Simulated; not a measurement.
# TiSe2: optical spectrum from first principles, part 2 of 2

What colour and refractive index does TiSe2 have at this level of theory? The cell comes from an older database entry, whose edges can differ from later determinations, mostly by under a per cent.

DFT, PBE, plane-wave PAW, default files, scalar-relativistic, independent-particle optical response without local fields.

So far. Step 2 (Ground state and bands): There are states at the Fermi level within the smearing, so the occupations stay smeared and the carriers get a Drude term. The cell is left with a pressure of 1.4 GPa and forces up to 0.08 eV/Å, as it stands unrelaxed at this level.

**3. Spectrum**

With the density converged, the vertical transitions are summed over the zone.

This step: DFT, PBE, plane-wave PAW, default files, scalar-relativistic, independent-particle optical response without local fields.

Contents of input.yaml:

```yaml
crystal:
  lattice:
    - [3.536, 0.0, 0.0]
    - [-1.768, 3.0622658278, 0.0]
    - [0.0, 0.0, 6.004]
  atoms:
    - { symbol: Se, position: [0.6666666667, 0.3333333333, 0.7448] }
    - { symbol: Se, position: [0.3333333333, 0.6666666667, 0.2552] }
    - { symbol: Ti, position: [0.0, 0.0, 0.0] }
kpoints:
  mp_grid: { grid: [10, 10, 5] }
scf:
  occupations: { method: fermi_dirac, width: 0.05 }
hamiltonian:
  xc: pbe
  pseudopotentials: { kind: paw }
output:
  optics:
    e_range: [0, 22]
    de: 0.05
    sigma: 0.2
    drude_damping: 0.1
    nscf_kmesh: { grid: [15, 15, 7] }
    bands: { spectra_wanted_up_to: 22 }
```

Launch:

```bash
$ dft run input.yaml --threads 4 --pin off --max-ram 8192MiB --backend cpu --events-out ev --progress --plain --runs-dir out
```

Numbers of over 12 decimals in the logs are rounded to 6 here.

The program printed:

```text
[...]
Crystal: 3 atoms, lattice volume = 65.012 Å³
Basis set: ecut = 420 eV, 1287 PW (Γ)
Bands: 27, of which v1, the nominal top of the filled ones, is band 22 counted from 1 (21 counted from 0)
Symmetry: 12 space group operations
[...]
k-points: 58 of 500
[...]
SCF iter   1: F=—  HF=-13441.176665 eV  |F-HF|=—  |Δ(HF+E_count)|=         —  Δρ=2.63e-3  dr2=9.72e-3  ethr=1.77e-3  ⟨swp⟩=5.7  Hψ=5846  notcnv=0
[...]
SCF iter   9: F=-13441.176670 eV  HF=-13441.176670 eV  |F-HF|=1.82e-12  |Δ(HF+E_count)|=  8.55e-11  Δρ=2.61e-8  dr2=4.46e-13  ethr=1.00e-12  ⟨swp⟩=3.0  Hψ=3408  notcnv=0
SCF 1 converged in 9 iterations: F = -13441.176670 eV  dr2 = 4.46e-13
[...]
NSCF: frozen V_eff on 165 k-points
output.optics: what the bands over the 64 summed would add to eps1, eps2 and the energy-loss function is held between a lower and an upper bound (6 Lanczos steps). eps1, eps2 and their loss function (loss_summed_bands) are given on every row as the summed bands alone make them. Along an axis, on a row where the two bounds hold the loss function to about 1 % of the greater of itself and 0.5 % of |1/eps|, its cell (loss_completed) is given, with the completed eps1 and eps2 that it is formed of (a cell that is left empty reads nan in the table and null in the record). The two bounds hold it so along every axis on all 440 rows up to 22.000 eV. [rest of the remark cut]
SCF converged after 9 iterations
Free energy (F): -13441.176670 eV
[...]
Internal energy: -13441.170749 eV  (E = F + TS)
E sigma→0 (E₀):  -13441.173709 eV
Entropy (-TS):   -0.005921 eV (-1.974 meV/atom)
Fermi energy:    9.654249 eV
[...]
--- Band table (eV; the first three rows and the last of 58) ---
  k-point 0: bands = [... 18 lower, 7.3436, 9.8399, 10.1168, 10.1168, 10.1309, 10.1309, 10.3088, 12.9745, ... 1 higher]
  k-point 1: bands = [... 18 lower, 7.3622, 8.8402, 10.0485, 10.0485, 10.1157, 10.1157, 10.6993, 13.0875, ... 1 higher]
  k-point 2: bands = [... 18 lower, 7.3935, 7.4505, 9.9309, 9.9309, 10.1048, 10.1048, 10.8652, 13.2677, ... 1 higher]
  k-point 57: bands = [... 18 lower, 6.0616, 6.7015, 7.5100, 7.6028, 10.6885, 10.8813, 11.0825, 12.7167, ... 1 higher]
```

Elapsed: 3.3 min, on 4 threads of AMD EPYC 9R45, shared host; peak memory 2.1 GiB; 13 min of CPU time.

Numbers from this step:

```
main peak of the optical conductivity above 1 eV, first axis : 9.181 eV
Drude plasma energy, first axis                              : 2.676 eV
bands summed                                                 : 64
spectra valid up to                                          : 33.15 eV
program's estimate of the k-sum error in Im epsilon          : 0.02 %
electrons in the f-sum                                       : 21.03
```

The Im ε by photon energy; read off at these points:

```
photon energy (eV)  E ∥ x or y  E ∥ z
              0.50        14.1   7.31
              1.00        28.8   9.08
              1.30        34.7   9.15
              1.50        30.1   8.46
              2.00        7.97   6.01
              2.50        8.67   6.01
              3.00        9.27   7.51
              3.35        11.8   12.6
              3.50        11.6   13.8
              3.65        11.2   14.1
              4.00        10.9   12.6
              4.50        9.69   10.8
              5.00        6.72   7.52
              5.50        5.34   6.63
              6.00        3.65   4.78
              6.50        1.89   3.71
              7.00        1.84   3.68
              7.50        2.48   4.23
              8.00        3.79   5.78
              8.40        5.24   7.13
              8.50        5.45   7.00
              8.70        5.60   6.29
              9.00        5.55   5.40
              9.50        4.65   3.97
             10.00        4.21   3.57
             10.50        3.81   4.09
             11.00        3.56   3.83
             11.50        3.00   3.04
             12.00        2.40   2.48
             12.50        2.04   2.23
             13.00        1.97   2.26
             13.50        1.74   1.53
             14.00        1.75   1.33
             14.50        1.23  0.979
             15.00        1.04  0.855
             15.50       0.808  0.665
             16.00       0.667  0.618
             16.50       0.532  0.524
             17.00       0.452  0.463
             17.50       0.411  0.490
             18.00       0.361  0.447
             18.50       0.319  0.353
             19.00       0.270  0.302
             19.50       0.252  0.270
             20.00       0.218  0.204
             20.50       0.211  0.193
             21.00       0.207  0.200
             21.50       0.193  0.191
             22.00       0.188  0.162
```

Table of Re ε by photon energy:

```
photon energy (eV)  E ∥ x or y    E ∥ z
                 1        20.4     10.6
                 2       -2.81     7.97
                 3        5.13     11.7
                 4        1.14     3.38
                 5       -2.59   -0.597
                 6       -2.21   -0.216
                 7        1.18     1.86
                 8        2.84     2.61
                 9       0.523    -1.18
                10      -0.611   -0.798
                11       -1.16    -1.46
                12       -1.51    -1.67
                13       -1.07    -1.42
                14       -1.19    -1.32
                15       -1.02   -0.945
                16      -0.737   -0.612
                17      -0.437   -0.341
                18      -0.219   -0.218
                19     -0.0513  -0.0814
                20       0.101   0.0629
                21       0.222    0.216
                22       0.304    0.289
```

Values under 1 per cm are given as 1. The absorption coefficient by photon energy:

```
photon energy (eV)  E ∥ x or y (1/cm)  E ∥ z (1/cm)
              1.00              2.8e5         1.3e5
              2.00              4.8e5         2.0e5
              3.00              5.0e5         3.2e5
              4.00              9.0e5         8.9e5
              5.00              1.1e6         1.0e6
              6.00              1.1e6         9.6e5
              7.00              5.0e5         7.6e5
              8.00              7.9e5         1.1e6
              9.00              1.4e6         1.7e6
             10.00              1.6e6         1.5e6
             11.00              1.7e6         1.9e6
             12.00              1.8e6         1.9e6
             13.00              1.7e6         1.9e6
             14.00              1.8e6         1.8e6
             15.00              1.7e6         1.6e6
             16.00              1.5e6         1.4e6
             17.00              1.3e6         1.2e6
             18.00              1.0e6         1.1e6
             19.00              7.8e5         8.6e5
             20.00              5.3e5         5.6e5
             21.00              4.3e5         4.2e5
             22.00              3.6e5         3.3e5
```

The loss function −Im 1/ε at q → 0 by energy loss; read off at these points:

```
energy loss (eV)  E ∥ x or y   E ∥ z
            0.50      0.0630  0.0704
            1.00      0.0231  0.0468
            1.50      0.0325  0.0613
            2.00       0.112  0.0603
            2.50      0.0871  0.0491
            3.00      0.0826  0.0391
            3.50      0.0817  0.0523
            4.00      0.0910  0.0741
            4.50      0.0985  0.0923
            5.00       0.130   0.132
            5.50       0.170   0.149
            6.00       0.200   0.209
            6.50       0.441   0.267
            6.70       0.640   0.320
            7.00       0.385   0.216
            7.50       0.223   0.189
            8.00       0.169   0.144
            8.50       0.163   0.143
            9.00       0.179   0.177
            9.50       0.209   0.225
           10.00       0.233   0.267
           10.50       0.247   0.240
           11.00       0.254   0.228
           11.50       0.280   0.261
           12.00       0.299   0.277
           12.50       0.370   0.333
           13.00       0.393   0.317
           13.50       0.433   0.319
           14.00       0.391   0.379
           14.50       0.436   0.420
           15.00       0.488   0.527
           15.50       0.570   0.614
           16.00       0.675   0.817
           16.50       0.862    1.01
           17.00        1.14    1.40
           17.50        1.52    1.55
           18.00        2.02    1.81
           18.50        2.58    2.25
           19.00        3.58    3.09
           19.50        3.92    3.66
           19.75        4.07    4.42
           19.90        3.97    4.61
           20.00        3.78    4.48
           20.50        2.89    3.20
           21.00        2.25    2.31
           21.50        1.82    2.02
           22.00        1.47    1.48
```

The reflectivity at normal incidence has structure finer than the step of the table below, so its rows give means over 1 eV, whole bins alone (the curve runs from 0.3 to 22 eV). Peaks (eV: height): E ∥ x or y 1.6: 63.9, 4.5: 46.9, 16.2: 47.8; E ∥ z 0.8: 36.5, 4.5: 43.9, 9.3: 38.7, 14.4: 50.1.

Table of reflectivity at normal incidence by photon energy; means over each step:

```
photon energy (eV)  E ∥ x or y (%)  E ∥ z (%)
                 1            54.2       35.5
                 2            46.9       30.6
                 3            36.8       35.7
                 4            42.7       42.9
                 5            44.7       39.9
                 6            41.6       33.2
                 7            14.4       20.8
                 8            19.6       27.6
                 9            31.0       37.8
                10            32.8       32.1
                11            35.4       36.9
                12            38.8       40.1
                13            36.2       41.7
                14            39.6       47.6
                15            45.2       48.6
                16            47.1       45.6
                17            44.3       38.9
                18            38.3       34.7
                19            31.1       32.0
                20            20.2       24.0
                21            12.2       12.9
```

Optical constants at common wavelengths, from n + ik = √ε:

```
wavelength (nm)  n xy   k xy  R (%) xy  1/α xy   n z    k z  R (%) z  1/α z
           1550  5.12  2.179      51.5   57 nm  3.55  1.289     36.5  96 nm
           1064  5.04  3.332      57.6   25 nm  3.44  1.332     36.0  64 nm
            633  1.69  2.572      51.2   20 nm  2.99  1.028     29.5  49 nm
            450  2.70  1.748      35.5   20 nm  3.31  0.927     31.9  39 nm
            405  2.87  1.691      35.6   19 nm  3.64  1.131     36.2  28 nm
            308  2.45  2.224      41.8   11 nm  2.85  2.203     42.1  11 nm
            193  0.79  1.323      36.1   12 nm  1.37  1.526     31.1  10 nm
```

A polished face would reflect 33 % of daylight and look faintly pink-red (CIE x = 0.329, y = 0.316 under D65).

**4. What came out**

```json
{
 "gap on the path": "0 eV",
 "main peak of the optical conductivity above 1 eV, first axis": "9.18 eV",
 "Drude plasma energy, first axis": "2.68 eV"
}
```

What this shows: At this level (PBE, independent particles) TiSe2 is a metal with a Drude plasma energy of 2.7 eV along x, 2.7 eV along y and 1.7 eV along z; it reflects 30 % at 550 nm for E ∥ x. Along x the bare Drude plasma energy is 2.7 eV; Re ε first rises through zero at 0.47 eV, far lower, because interband transitions screen the carriers. Im ε is 15 there, so the loss peak at that energy is weak. A polished face would reflect 33 % of daylight and look faintly pink-red (CIE x = 0.329, y = 0.316 under D65). In the base run ε includes the program's bounded estimate of what the bands above those summed add. The carriers' damping of 0.1 eV is typed, not computed; at 0.8 eV the carriers give 6 % of Im ε along the first axis; the rest comes from the sum over bands, which at low energy also holds close bands and the noise of the mesh. The run has no spin polarisation; magnetic order or correlation, untested here, could change the spectrum. The Fermi-Dirac width of 0.05 eV acts as an electron temperature of 580 K in the carriers' term.

[Logs are printed without paths, hosts, clocks, repeated set-up lines and the standing remarks that a program may print on its own settings, such as how far it seeks lower states.]

[Hosts, paths, dates, database ids (printed as entryN), source tags and the programs' standing remarks are cut or masked in the printed files.]
